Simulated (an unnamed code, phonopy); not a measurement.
Entries from a set of simulations; values are calculated unless marked as measured.

**MgS (Niningerite, Fm-3m): thermal expansion from first principles**

Symmetry: Fm-3m, No. 225, cubic system. Conventional cell: a = 5.203 Å, b = 5.203 Å, c = 5.203 Å, α = 90.00°, β = 90.00°, γ = 90.00°. Nearest to Mg lie 6 S at 2.60 Å. Nearest to S lie 6 Mg at 2.60 Å. Farther neighbours and most contacts between anions are not listed.

| Item | Value |
| --- | --- |
| method | DFT r2SCAN, scalar-relativistic, plane waves, PAW |
| program | unnamed code and phonopy 4.10.0 |
| settings of one run | cutoff 580 eV, 8×8×8 k-mesh, fixed occupations, search for lower states off, highest temperature 800 K, menu sort level, 4×4×4 q-mesh, PAW set soft 2 |
| cost | 4 runs, 17 min in all on 8 threads of Arm Neoverse V2, shared host (the runs of this entry) |
| notes | The program’s warnings: thermal expansion settings. |
| settings of these figures | r2SCAN, 580 eV, k 8×8×8, q 4×4×4 |
| volume expansion coefficient at 298 K | 49.74 1e-6/K |
| C_P at 298 K | 23.15 J/mol-atom/K |
| entropy at 298 K | 25.66 J/mol-atom/K |
| isothermal bulk modulus at 298 K | 73.25 GPa |
| Grüneisen parameter at 298 K | 1.741 |
| volume at 298 K | 17.91 Å³/atom |
| principal linear expansion coefficients at 298 K | 16.58, 16.58, 16.58 1e-6/K |

Near room temperature MgS (Niningerite) expands by 49.7 × 10⁻⁶/K in volume by r2SCAN, with C_P = 23.2 J/(mol K) per mole of atoms and B_T = 73.2 GPa. C_P at room temperature is 93 % of the classical 3R an atom; C_V is 90 %, and the rest is expansion work.

[Hosts, paths, dates, database ids (printed as entryN), source tags and the programs' standing remarks are cut or masked in the printed files.]

[A step with changed settings may run another functional than the one named; its input shows which.]
